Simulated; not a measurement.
# Mg_i (void) in Si3N4 (P6_3/m), charge 0

Wanted: the geometry of Mg_i (void) at charge 0 in Si3N4 (P6_3/m), and the states that it brings. We take a cell of 126 host atoms with 1 Mg put in.

Main program and level: unnamed code; plane-wave PAW DFT, PBEsol; relaxation and single points of a defect supercell.

## Step 1: The starting structure

The cell holds 127 atoms: 54 Si, 72 N and 1 Mg. Cell: a = 13.206 Å, b = 13.206 Å, c = 8.731 Å, α = 90.0°, β = 90.0°, γ = 120.0°. It derives from Si3N4 (space group P6_3/m). Nearest the centre at fractional (0.000, 1.000, 0.667): Mg127 at 0.00 Å, N117 at 2.52 Å, N121 at 2.52 Å, N112 at 2.52 Å, N76 at 2.52 Å, N69 at 2.52 Å, N84 at 2.52 Å, Si102 at 2.79 Å.

Known beforehand: the electronic dielectric constant, (4.29, 4.29, 4.37), and the static one, (8.29, 8.29, 8.25), from a response run on this crystal (DFPT, PBEsol) at that run's own cell.

The cell's shortest repeat is 8.7 Å.

Spin is on, and the cell's moment is fixed at 2 μB.

## Step 2: Relaxing the atoms, PBEsol

Random displacements of about 0.05 Å break the site symmetry at the start, so that the relaxation can reach a distorted minimum if there is one. Forces are taken at one point at (¼, ¼, ¼). The moment is locked at 2 μB to get this spin state; other moments, where tried, are runs of their own.

The input, q0_M2.relax/input.yaml:

```yaml
crystal:
  lattice:
    - [11.43668588, 6.60297367, 0.0]
    - [-11.43668588, 6.60297367, 0.0]
    - [0.0, 0.0, 8.73076733]
  atoms:
    - { symbol: Si, position: [0.01950046, 0.80655545, 0.25] }
    - { symbol: Si, position: [0.3528338, 0.47322211, 0.25] }
    - { symbol: Si, position: [0.68616713, 0.13988878, 0.25] }
    - { symbol: Si, position: [0.21294502, 0.01950046, 0.08333333] }
    - { symbol: Si, position: [0.54627835, 0.68616713, 0.08333333] }
    - { symbol: Si, position: [0.87961168, 0.3528338, 0.08333333] }
    - { symbol: Si, position: [0.13988878, 0.45372165, 0.08333333] }
    - { symbol: Si, position: [0.47322211, 0.12038832, 0.08333333] }
    - { symbol: Si, position: [0.80655545, 0.78705498, 0.08333333] }
    - { symbol: Si, position: [0.19344455, 0.21294502, 0.25] }
    - { symbol: Si, position: [0.52677789, 0.87961168, 0.25] }
    - { symbol: Si, position: [0.86011122, 0.54627835, 0.25] }
    - { symbol: Si, position: [0.12038832, 0.6471662, 0.25] }
    - { symbol: Si, position: [0.45372165, 0.31383287, 0.25] }
    - { symbol: Si, position: [0.78705498, 0.98049954, 0.25] }
    - { symbol: Si, position: [0.31383287, 0.86011122, 0.08333333] }
    - { symbol: Si, position: [0.6471662, 0.52677789, 0.08333333] }
    - { symbol: Si, position: [0.98049954, 0.19344455, 0.08333333] }
    - { symbol: "N", position: [0.0, 0.66666667, 0.25] }
    - { symbol: "N", position: [0.33333333, 0.33333333, 0.25] }
    - { symbol: "N", position: [0.66666667, 0.0, 0.25] }
    - { symbol: "N", position: [0.0, 0.33333333, 0.08333333] }
    - { symbol: "N", position: [0.33333333, 0.0, 0.08333333] }
    - { symbol: "N", position: [0.66666667, 0.66666667, 0.08333333] }
    - { symbol: "N", position: [0.21345843, 0.45653274, 0.25] }
    - { symbol: "N", position: [0.54679176, 0.12319941, 0.25] }
    - { symbol: "N", position: [0.8801251, 0.78986608, 0.25] }
    - { symbol: "N", position: [0.09025902, 0.8801251, 0.08333333] }
    - { symbol: "N", position: [0.42359235, 0.54679176, 0.08333333] }
    - { symbol: "N", position: [0.75692569, 0.21345843, 0.08333333] }
    - { symbol: "N", position: [0.12319941, 0.57640765, 0.08333333] }
    - { symbol: "N", position: [0.45653274, 0.24307431, 0.08333333] }
    - { symbol: "N", position: [0.78986608, 0.90974098, 0.08333333] }
    - { symbol: "N", position: [0.21013392, 0.09025902, 0.25] }
    - { symbol: "N", position: [0.54346726, 0.75692569, 0.25] }
    - { symbol: "N", position: [0.87680059, 0.42359235, 0.25] }
    - { symbol: "N", position: [0.1198749, 0.21013392, 0.08333333] }
    - { symbol: "N", position: [0.45320824, 0.87680059, 0.08333333] }
    - { symbol: "N", position: [0.78654157, 0.54346726, 0.08333333] }
    - { symbol: "N", position: [0.24307431, 0.78654157, 0.25] }
    - { symbol: "N", position: [0.57640765, 0.45320824, 0.25] }
    - { symbol: "N", position: [0.90974098, 0.1198749, 0.25] }
    - { symbol: Si, position: [0.01950046, 0.80655545, 0.58333333] }
    - { symbol: Si, position: [0.3528338, 0.47322211, 0.58333333] }
    - { symbol: Si, position: [0.68616713, 0.13988878, 0.58333333] }
    - { symbol: Si, position: [0.21294502, 0.01950046, 0.41666667] }
    - { symbol: Si, position: [0.54627835, 0.68616713, 0.41666667] }
    - { symbol: Si, position: [0.87961168, 0.3528338, 0.41666667] }
    - { symbol: Si, position: [0.13988878, 0.45372165, 0.41666667] }
    - { symbol: Si, position: [0.47322211, 0.12038832, 0.41666667] }
    - { symbol: Si, position: [0.80655545, 0.78705498, 0.41666667] }
    - { symbol: Si, position: [0.19344455, 0.21294502, 0.58333333] }
    - { symbol: Si, position: [0.52677789, 0.87961168, 0.58333333] }
    - { symbol: Si, position: [0.86011122, 0.54627835, 0.58333333] }
    - { symbol: Si, position: [0.12038832, 0.6471662, 0.58333333] }
    - { symbol: Si, position: [0.45372165, 0.31383287, 0.58333333] }
    - { symbol: Si, position: [0.78705498, 0.98049954, 0.58333333] }
    - { symbol: Si, position: [0.31383287, 0.86011122, 0.41666667] }
    - { symbol: Si, position: [0.6471662, 0.52677789, 0.41666667] }
    - { symbol: Si, position: [0.98049954, 0.19344455, 0.41666667] }
    - { symbol: "N", position: [0.0, 0.66666667, 0.58333333] }
    - { symbol: "N", position: [0.33333333, 0.33333333, 0.58333333] }
    - { symbol: "N", position: [0.66666667, 0.0, 0.58333333] }
    - { symbol: "N", position: [0.0, 0.33333333, 0.41666667] }
    - { symbol: "N", position: [0.33333333, 0.0, 0.41666667] }
    - { symbol: "N", position: [0.66666667, 0.66666667, 0.41666667] }
    - { symbol: "N", position: [0.21345843, 0.45653274, 0.58333333] }
    - { symbol: "N", position: [0.54679176, 0.12319941, 0.58333333] }
    - { symbol: "N", position: [0.8801251, 0.78986608, 0.58333333] }
    - { symbol: "N", position: [0.09025902, 0.8801251, 0.41666667] }
    - { symbol: "N", position: [0.42359235, 0.54679176, 0.41666667] }
    - { symbol: "N", position: [0.75692569, 0.21345843, 0.41666667] }
    - { symbol: "N", position: [0.12319941, 0.57640765, 0.41666667] }
    - { symbol: "N", position: [0.45653274, 0.24307431, 0.41666667] }
    - { symbol: "N", position: [0.78986608, 0.90974098, 0.41666667] }
    - { symbol: "N", position: [0.21013392, 0.09025902, 0.58333333] }
    - { symbol: "N", position: [0.54346726, 0.75692569, 0.58333333] }
    - { symbol: "N", position: [0.87680059, 0.42359235, 0.58333333] }
    - { symbol: "N", position: [0.1198749, 0.21013392, 0.41666667] }
    - { symbol: "N", position: [0.45320824, 0.87680059, 0.41666667] }
    - { symbol: "N", position: [0.78654157, 0.54346726, 0.41666667] }
    - { symbol: "N", position: [0.24307431, 0.78654157, 0.58333333] }
    - { symbol: "N", position: [0.57640765, 0.45320824, 0.58333333] }
    - { symbol: "N", position: [0.90974098, 0.1198749, 0.58333333] }
    - { symbol: Si, position: [0.01950046, 0.80655545, 0.91666667] }
    - { symbol: Si, position: [0.3528338, 0.47322211, 0.91666667] }
    - { symbol: Si, position: [0.68616713, 0.13988878, 0.91666667] }
    - { symbol: Si, position: [0.21294502, 0.01950046, 0.75] }
    - { symbol: Si, position: [0.54627835, 0.68616713, 0.75] }
    - { symbol: Si, position: [0.87961168, 0.3528338, 0.75] }
    - { symbol: Si, position: [0.13988878, 0.45372165, 0.75] }
    - { symbol: Si, position: [0.47322211, 0.12038832, 0.75] }
    - { symbol: Si, position: [0.80655545, 0.78705498, 0.75] }
    - { symbol: Si, position: [0.19344455, 0.21294502, 0.91666667] }
    - { symbol: Si, position: [0.52677789, 0.87961168, 0.91666667] }
    - { symbol: Si, position: [0.86011122, 0.54627835, 0.91666667] }
    - { symbol: Si, position: [0.12038832, 0.6471662, 0.91666667] }
    - { symbol: Si, position: [0.45372165, 0.31383287, 0.91666667] }
    - { symbol: Si, position: [0.78705498, 0.98049954, 0.91666667] }
    - { symbol: Si, position: [0.31383287, 0.86011122, 0.75] }
    - { symbol: Si, position: [0.6471662, 0.52677789, 0.75] }
    - { symbol: Si, position: [0.98049954, 0.19344455, 0.75] }
    - { symbol: "N", position: [0.0, 0.66666667, 0.91666667] }
    - { symbol: "N", position: [0.33333333, 0.33333333, 0.91666667] }
    - { symbol: "N", position: [0.66666667, 0.0, 0.91666667] }
    - { symbol: "N", position: [0.0, 0.33333333, 0.75] }
    - { symbol: "N", position: [0.33333333, 0.0, 0.75] }
    - { symbol: "N", position: [0.66666667, 0.66666667, 0.75] }
    - { symbol: "N", position: [0.21345843, 0.45653274, 0.91666667] }
    - { symbol: "N", position: [0.54679176, 0.12319941, 0.91666667] }
    - { symbol: "N", position: [0.8801251, 0.78986608, 0.91666667] }
    - { symbol: "N", position: [0.09025902, 0.8801251, 0.75] }
    - { symbol: "N", position: [0.42359235, 0.54679176, 0.75] }
    - { symbol: "N", position: [0.75692569, 0.21345843, 0.75] }
    - { symbol: "N", position: [0.12319941, 0.57640765, 0.75] }
    - { symbol: "N", position: [0.45653274, 0.24307431, 0.75] }
    - { symbol: "N", position: [0.78986608, 0.90974098, 0.75] }
    - { symbol: "N", position: [0.21013392, 0.09025902, 0.91666667] }
    - { symbol: "N", position: [0.54346726, 0.75692569, 0.91666667] }
    - { symbol: "N", position: [0.87680059, 0.42359235, 0.91666667] }
    - { symbol: "N", position: [0.1198749, 0.21013392, 0.75] }
    - { symbol: "N", position: [0.45320824, 0.87680059, 0.75] }
    - { symbol: "N", position: [0.78654157, 0.54346726, 0.75] }
    - { symbol: "N", position: [0.24307431, 0.78654157, 0.91666667] }
    - { symbol: "N", position: [0.57640765, 0.45320824, 0.91666667] }
    - { symbol: "N", position: [0.90974098, 0.1198749, 0.91666667] }
    - { symbol: Mg, position: [0.0, 1.0, 0.666667] }
  host:
    repeats: [1, 1, 3]
    atoms:
      - { symbol: Si, position: [0.01950046, 0.80655545, 0.75] }
      - { symbol: Si, position: [0.3528338, 0.47322211, 0.75] }
      # ... 40 more atoms of the perfect host
basis:
  ecutwfc: 420
  xc_grid: 2
hamiltonian:
  xc: pbesol
  pseudopotentials: { kind: paw, paw: { folder: soft_1 }, xc_functional: pbe }
kpoints:
  mp_grid: { grid: [1, 1, 1], shift: [0.25, 0.25, 0.25] }
magnetization:
  spin_polarized: true
  initial_magnetization: 2
  spin_locking: { lock_magnetization: hard }
scf:
  occupations: { method: fixed }
  max_iter: 80
output:
  forces: true
  charged_corrections:
    epsilon: [4.29, 4.29, 4.37]
    static_epsilon: [8.29, 8.29, 8.25]
    defect_position: [0.0, 1.0, 0.666667]
relax:
  f_tol: 0.02
  max_steps: 80
  random_displacement: { amplitude: 0.05, seed: 658 }
checkpoint:
  write: "../q0_M2.relax.run"
  compress: false
  write_wavefunctions: true
  write_every: 100000
```

Launch:

```console
> dft run input.yaml --threads 4 --pin off --max-ram 15073MiB --backend cpu --events-out ev --progress --plain --runs-dir out
```

Numbers of over 12 decimals in the logs are rounded to 6 here.

The program printed:

```text
[... repeated set-up lines and file paths are left out, and long positions are rounded to six places ...]
Engine: dft, aarch64-unknown-linux-gnu
Pseudopotentials: kind: paw
Pseudopotential: Si, paw, valence charge 4, recommended cutoff 420 eV (normal), soft_1/Si.paw
Pseudopotential: N, paw, valence charge 5, recommended cutoff 420 eV (normal), soft_1/N.paw
Pseudopotential: Mg, paw, valence charge 10, recommended cutoff 420 eV (normal), soft_1/Mg.paw
Functional definition: PBEsol
  exchange = pbesol_x
  correlation = pbesol_c
Crystal: 127 atoms, lattice volume = 1318.628 Å³
Basis set: ecut = 420 eV, 25805 PW (Γ), exchange–correlation on 180×180×120 points (8 copies of the dense FFT grid, shifted against one another)
Bands: 421, of which v1, the nominal top of the filled ones, is band 293 counted from 1 (292 counted from 0)
Symmetry: 1 space group operations
k-points: 1
Non-local potential: Si, projectors of the file, l = 0: 2, l = 1: 2, l = 2: 1
Non-local potential: N, projectors of the file, l = 0: 2, l = 1: 2, l = 2: 1
Non-local potential: Mg, projectors of the file, l = 0: 3, l = 1: 2, l = 2: 1
PAW form: soft (Blöchl's): semilocal exchange-correlation on the pseudo side does not see the compensation charge
PAW frozen core: Si, regenerated for the run's functional, and the local potential with it (the file was generated under x = pbe(κ = 0.804, μ = 0.219515), c = pbe(β = 0.066725))
PAW frozen core: N, regenerated for the run's functional, and the local potential with it (the file was generated under x = pbe(κ = 0.804, μ = 0.219515), c = pbe(β = 0.066725))
PAW frozen core: Mg, regenerated for the run's functional, and the local potential with it (the file was generated under x = pbe(κ = 0.804, μ = 0.219515), c = pbe(β = 0.066725))
PAW one-centre angular grid: Si, 110 points (default); XC on 64 Gauss nodes
PAW one-centre angular grid: N, 110 points (default); XC on 64 Gauss nodes
PAW one-centre angular grid: Mg, 110 points (default); XC on 64 Gauss nodes
Initial density: superposition of atomic densities (chi_scale 0.1, normalization cell, long waves kept (reshape's long-wave potential 0.45 eV rms))
Starting moments: Σ|m| = 2 μB on 127 of 127 sites
Initial wavefunctions: pseudopotential atomic-orbital guess
Functional: x = pbesol(κ = 0.804, μ = 0.123457), c = pbesol(β = 0.046)
SCF iter   1: F=—  HF=-62961.847963 eV  |F-HF|=—  |Δ(HF+E_count)|=         —  Δρ=7.37e-2 (↑7.32e-2 ↓7.37e-2)  dr2=3.02e2  dr2_m=1.58e-1  M=2.000 μB ∫|m|=2.030 μB  β_m=0.30  ethr=3.10e-3  ⟨swp⟩=6.0  Hψ=3339  notcnv=0  defer=244
preconditioner: auto → Resta (q_TF=auto, 2.383 Å⁻¹)  ε∞=3.6  [insulator: Δε(μ)=0.556 eV  Ē_g=15.304 eV  n_scr=282 (ndim 8)  ℏωp=24.6 eV  f_vac=0.008  ε∞_Penn≈3.6]
spin=Collinear: Resta preconditioning applied to the charge; magnetization (m = ρ↑ − ρ↓) channel mixes plain (no charge-response kernel on spin).
SCF iter   2: F=—  HF=-62889.271593 eV  |F-HF|=—  |Δ(HF+E_count)|=    7.26e1  Δρ=3.80e-2 (↑3.76e-2 ↓3.80e-2)  dr2=7.88e1  dr2_m=6.69e-2  M=2.000 μB ∫|m|=2.015 μB  β_m=0.44  ethr=3.10e-3  ⟨swp⟩=3.0  Hψ=1453  notcnv=0  defer=246
SCF iter   3: F=—  HF=-62867.055648 eV  |F-HF|=—  |Δ(HF+E_count)|=    2.22e1  Δρ=1.37e-2 (↑1.36e-2 ↓1.37e-2)  dr2=5.28e0  dr2_m=3.12e-3  M=2.000 μB ∫|m|=2.014 μB  β_m=0.68  ethr=3.10e-3  ⟨swp⟩=4.0  Hψ=2074  notcnv=0  defer=251
SCF iter   4: F=—  HF=-62866.212636 eV  |F-HF|=—  |Δ(HF+E_count)|=   8.43e-1  Δρ=2.28e-3 (↑2.28e-3 ↓2.15e-3)  dr2=2.40e-1  dr2_m=8.70e-4  M=2.000 μB ∫|m|=2.048 μB  β_m=0.68  ethr=9.01e-4  ⟨swp⟩=3.5  Hψ=1190  notcnv=0  defer=250
SCF iter   5: F=—  HF=-62866.218794 eV  |F-HF|=—  |Δ(HF+E_count)|=   6.16e-3  Δρ=6.95e-4 (↑6.95e-4 ↓6.58e-4)  dr2=2.76e-2  dr2_m=1.24e-4  M=2.000 μB ∫|m|=2.051 μB  β_m=0.83  ethr=4.09e-5  ⟨swp⟩=4.0  Hψ=1321  notcnv=0  defer=252
SCF iter   6: F=—  HF=-62866.236117 eV  |F-HF|=—  |Δ(HF+E_count)|=   1.73e-2  Δρ=3.74e-4 (↑3.74e-4 ↓3.48e-4)  dr2=9.05e-3  dr2_m=3.44e-5  M=2.000 μB ∫|m|=2.058 μB  β_m=0.80  ethr=4.71e-6  ⟨swp⟩=3.5  Hψ=1245  notcnv=0  defer=252
SCF iter   7: F=—  HF=-62866.237868 eV  |F-HF|=—  |Δ(HF+E_count)|=   1.75e-3  Δρ=9.31e-5 (↑9.31e-5 ↓9.27e-5)  dr2=5.64e-4  dr2_m=7.36e-7  M=2.000 μB ∫|m|=2.058 μB  β_m=0.89  ethr=1.54e-6  ⟨swp⟩=2.5  Hψ=1227  notcnv=0  defer=252
SCF iter   8: F=—  HF=-62866.238605 eV  |F-HF|=—  |Δ(HF+E_count)|=   7.37e-4  Δρ=4.77e-5 (↑4.73e-5 ↓4.77e-5)  dr2=1.52e-4  dr2_m=2.15e-7  M=2.000 μB ∫|m|=2.058 μB  β_m=0.90  ethr=9.63e-8  ⟨swp⟩=2.5  Hψ=1175  notcnv=0  defer=252
SCF iter   9: F=—  HF=-62866.238734 eV  |F-HF|=—  |Δ(HF+E_count)|=   1.29e-4  Δρ=2.55e-5 (↑2.55e-5 ↓2.51e-5)  dr2=3.52e-5  dr2_m=6.22e-8  M=2.000 μB ∫|m|=2.058 μB  β_m=0.79  ethr=2.59e-8  ⟨swp⟩=2.5  Hψ=1175  notcnv=0  defer=252
SCF iter  10: F=-62866.238742 eV  HF=-62866.238741 eV  |F-HF|=8.87e-7  |Δ(HF+E_count)|=   7.61e-6  Δρ=5.11e-6 (↑5.11e-6 ↓4.80e-6)  dr2=1.71e-6  dr2_m=7.24e-9  M=2.000 μB ∫|m|=2.058 μB  ethr=1.71e-9  ⟨swp⟩=4.5  Hψ=2273  notcnv=0
SCF 1 converged in 10 iterations: F = -62866.238742 eV  dr2 = 1.71e-6
  greatest PAW one-centre occupation: 1.000 electrons in one spin orbital (limit 2), on the Mg atom at site 126 (counted from 0), in its partial waves of l = 0
relax step   1: F+E_penalty+E_count = -62866.23874237 eV  Δ(F+E_penalty+E_count) = +0.000e0 eV  max|allowed force component| = 2.907e0 eV/Å  Δτ_max = 0.0000 Å  (10 SCF iters, dr2 threshold 1.00e-5 eV, accepted)
[...]
relax step   2: F+E_penalty+E_count = -62869.33632901 eV  Δ(F+E_penalty+E_count) = -3.098e0 eV  max|allowed force component| = 1.806e0 eV/Å  Δτ_max = 0.0533 Å  (6 SCF iters, dr2 threshold 1.00e-4 eV, accepted)
relax step   3: F+E_penalty+E_count = -62871.21374404 eV  Δ(F+E_penalty+E_count) = -1.877e0 eV  max|allowed force component| = 2.034e-1 eV/Å  Δτ_max = 0.2000 Å  (6 SCF iters, dr2 threshold 1.00e-4 eV, accepted)
relax step   4: F+E_penalty+E_count = -62871.25954139 eV  Δ(F+E_penalty+E_count) = -4.580e-2 eV  max|allowed force component| = 7.003e-2 eV/Å  Δτ_max = 0.1581 Å  (7 SCF iters, dr2 threshold 2.59e-6 eV, accepted)
[...]
relax step   5: F+E_penalty+E_count = -62871.26367147 eV  Δ(F+E_penalty+E_count) = -4.130e-3 eV  max|allowed force component| = 1.761e-2 eV/Å  Δτ_max = 0.0099 Å  (7 SCF iters, accepted)
NSCF: frozen V_eff on 1 k-points
the band table was solved once a step of the walk had ended and its energy, with any forces and stress, was formed, with the checks that follow a solve (4351 applications of the Hamiltonian). They found nothing against the state; [...]
SCF converged after 7 iterations
Stability checked in part: among states of this total moment the steps that led to this state did not find it unstable. No probe was made; neither looks for a lower state of another moment (fixed_total_moment; see scf.lower_state_search)
Magnetization: 2.0000 μB (294.0000 up, 292.0000 down)
Absolute magnetization: 2.0492 μB (∫|ρ↑−ρ↓|, with the PAW one-centre terms)
Spin contamination: 0.0032 ħ² per cell (⟨S²⟩ above its minimum at these occupations)
Per-site moments (μB) at R_I (Å): [(0.00141805, 0.713884), (0.00103796, 0.715070), (0.00119944, 0.714914), [... 124 left out ...]
Free energy (F): -62871.263671 eV
Harris-Foulkes:  -62871.263671 eV  (|F-HF|=1.35e-8)
Internal energy: -62871.263671 eV  (E = F + TS)
E sigma→0 (E₀):  -62871.263671 eV
Fermi energy:    12.512680 (↑ 12.512680, ↓ 8.020721) eV
--- Per-component energies (eV) ---
  E_band       = 251.137244
  E_kinetic    = 12030.128232
  E_local      = -19618.292089  (includes V_loc(G=0)·N_el)
  E_nonlocal   = 3869.074973
  E_hartree    = 6890.963742
  E_xc         = -7403.995467
  E_vxc        = -8170.862553  (∫ρ·V_xc dr)
  E_paw        = -36085.055408  (= ΣΔE_a)
  E_vpaw       = -1640.901980  (= ΣTr[D̂ρ^β])
  E_aug_tail   = 0.064318  (compensation charges beyond the density's cutoff)
  E_ewald      = -22557.938227
  E_core_change = 3.786255  (= ΣΔE_core)
  E_smearing   = -0.000000  (= −TS)
  E_closure    = -0.000000  (closes the sum)
  Σ components = -62871.263671   (vs F -62871.263671, Δ=0.00e0)
--- Forces (eV/Å), atoms counted from 1 ---
  atom   1  Si    -0.00798647     0.00884166     0.00623254
  atom   2  Si     0.00013898     0.01207233    -0.00039640
  [... 66 atoms left out ...]
  atom  69  N     -0.00559676     0.01761508     0.00599514
  [... 6 atoms left out ...]
  atom  76  N     -0.00950529    -0.00521881     0.00523974
  [... 7 atoms left out ...]
  atom  84  N     -0.00361507     0.00388811     0.00342100
  [... 3 atoms left out ...]
  atom  88  Si    -0.00893958    -0.00261477     0.00194033
  [... 4 atoms left out ...]
  atom  93  Si    -0.01005433     0.00434021     0.01214854
  [... 8 atoms left out ...]
  atom 102  Si     0.00631443     0.00194157    -0.00464051
  [... 9 atoms left out ...]
  atom 112  N     -0.00160027    -0.00415864    -0.00280246
  [... 4 atoms left out ...]
  atom 117  N      0.00235546    -0.00099577    -0.00737851
  [... 3 atoms left out ...]
  atom 121  N      0.00005744    -0.01011641    -0.00456393
  [... 5 atoms left out ...]
  atom 127  Mg    -0.00359344     0.00439673     0.00585499
  max |Σ_I F_I| component: 2.75e-5 eV/Å
--- Band table (eV) ---
  k-point 0 ↑: bands = ["-65.2151", "-32.2038", "-32.2028", "-32.1225", [... 413 left out ...] "17.2727", "17.2912", "17.3222", "17.3252"]
  k-point 0 ↓: bands = ["-65.1008", "-32.0904", "-32.0893", "-31.9444", [... 413 left out ...] "17.3001", "17.3157", "17.3373", "17.3467"]
--- Relaxed structure (5 steps of the walk, 5 accepted, 0 SCFs on fresh bases) ---
  F+E_penalty+E_count = -62871.26367147 eV   max|allowed force component| = 1.761e-2 eV/Å
  atoms:
    - { symbol: Si, position: [0.020307, 0.806241, 0.248991] }
    - { symbol: Si, position: [0.353105, 0.473108, 0.249831] }
    [... 66 atoms left out ...]
    - { symbol: N, position: [0.880507, 0.787723, 0.585560] }
    [... 6 atoms left out ...]
    - { symbol: N, position: [0.212717, 0.092188, 0.585473] }
    [... 7 atoms left out ...]
    - { symbol: N, position: [0.907889, 0.119668, 0.585603] }
    [... 3 atoms left out ...]
    - { symbol: Si, position: [0.217844, 0.020997, 0.752135] }
    [... 4 atoms left out ...]
    - { symbol: Si, position: [0.804128, 0.782589, 0.752236] }
    [... 8 atoms left out ...]
    - { symbol: Si, position: [0.979112, 0.196188, 0.752290] }
    [... 9 atoms left out ...]
    - { symbol: N, position: [0.092787, 0.879727, 0.747523] }
    [... 4 atoms left out ...]
    - { symbol: N, position: [0.787715, 0.907560, 0.747624] }
    [... 3 atoms left out ...]
    - { symbol: N, position: [0.120262, 0.212174, 0.747529] }
    [... 5 atoms left out ...]
    - { symbol: Mg, position: [0.000176, 0.999778, 0.664335] }
```

Wall time 5.5 min (4 threads of Arm Neoverse V1, shared host); peak memory 5.6 GiB.

[end of part 1 of 2]

[Logs are printed without paths, hosts, clocks, repeated set-up lines and the standing remarks that a program may print on its own settings, such as how far it seeks lower states.]

[Hosts, paths, dates, database ids (printed as entryN), source tags and the programs' standing remarks are cut or masked in the printed files.]

[A defect's name tells the site on which it was built; relaxed atoms can leave that site.]

[For some hosts the program warned that the k-mesh of the response run may be too coarse for force constants and the static dielectric constant; such warnings are not shown here.]
